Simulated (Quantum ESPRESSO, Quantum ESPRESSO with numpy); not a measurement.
# InAs: pressure against V/V0, fitted and tested on a withheld row

The database entry behind the starting cell differs from later determinations by our own check (about 0.4 % short), so it need not match the best structure at ambient conditions.

System: InAs, 1 In and 1 As in the cell, space group F-43m. Cell as run: a = 4.295, b = 4.295, c = 4.295 Å, angles 60.0, 60.0, 60.0°, 2 atoms. From the study “InAs: band edges against volume”.

Method: DFT PBEsol, scalar-relativistic, plane waves, GBRV ultrasoft pseudopotentials (Quantum ESPRESSO 7.5). Settings shared by all rows: cutoff 40 Ry, 8×8×8 k-mesh. Semilocal functionals usually give gaps that are too small, and light masses that are too light along with them. Spin–orbit coupling is left out, which can shift and split bands of the heavier elements.

Symmetry fixes shape and sites; hole masses are thermal values and scatter by a few per cent.

Computed values, one withheld:

```csv
V/V0,pressure (GPa)
0.88,?
0.91,6.68
0.94,4.09
0.96,2.55
0.98,1.18
1,-0.04
1.02,-1.13
1.04,-2.09
1.06,-2.96
```

Q: Fit the rows given and predict the pressure at V/V0 = 0.88.

**Law.** The bulk modulus is B = −dP/d ln V, and it changes with volume, so the pressure is fitted as a parabola in u = ln(V/0.98). In symbols, P = c0 + c1 u + c2 u², with pressure in GPa.

**Fit.** Least squares on 8 rows gives c0 = 1.1871, c1 = -63.6993 and c2 = 140.215.

```csv
V/V0,u,computed,fit,computed − fit
0.91,-0.074108,6.68,6.678,0.002
0.94,-0.041673,4.09,4.085,0.005
0.96,-0.020619,2.55,2.560,-0.010
0.98,0,1.18,1.187,-0.007
1,0.020203,-0.04,-0.043,0.003
1.02,0.040005,-1.13,-1.137,0.007
1.04,0.059423,-2.09,-2.103,0.013
1.06,0.078472,-2.96,-2.948,-0.012
```

At V = 0.98, where u = 0, the slope gives B = −dP/d ln V = 63.7 GPa. The fit crosses zero pressure at u = 0.0195, V = 0.9993.

**Prediction.** At V/V0 = 0.88, u = -0.10763, so the law predicts 9.667 GPa. The computed value is 9.85 GPa, 0.183 above the prediction (1.9 % of it). The row lies beyond the fitted rows, so this is an extrapolation. The miss is 22 times the rms residual of the fit, 0.008.

So the prediction fails: the law follows the fitted rows but not this one.

Wall times in the study that this comes from, which may hold more runs than are used here (Quantum ESPRESSO's pw.x, PBEsol, InAs, 2 atoms, cutoff 40 Ry), all on 4 MPI ranks of Arm Neoverse V2, shared host:

| run | k-mesh | dense mesh | runs | wall time |
| --- | --- | --- | --- | --- |
| SCF | 6×6×6 | – | 1 | 2.8 s |
| cell relaxation | 8×8×8 | – | 1 | 22 s |
| SCF | 8×8×8 | – | 10 | 3.5 to 5.6 s each |
| states at fixed density | 14×14×14 | 14×14×14 | 9 | 6.8 to 11 s each |
| bands at fixed density | – | – | 11 | 4 to 12 s each |

Each time is that of one step. Some steps read the files of earlier runs, which need not all be listed here.

[Launcher and loader lines and one remark on files are left out of these logs.]

[Logs are printed without paths, hosts, clocks, repeated set-up lines and the standing remarks that a program may print on its own settings, such as how far it seeks lower states.]

[Hosts, paths, dates, database ids (printed as entryN), source tags and the programs' standing remarks are cut or masked in the printed files.]
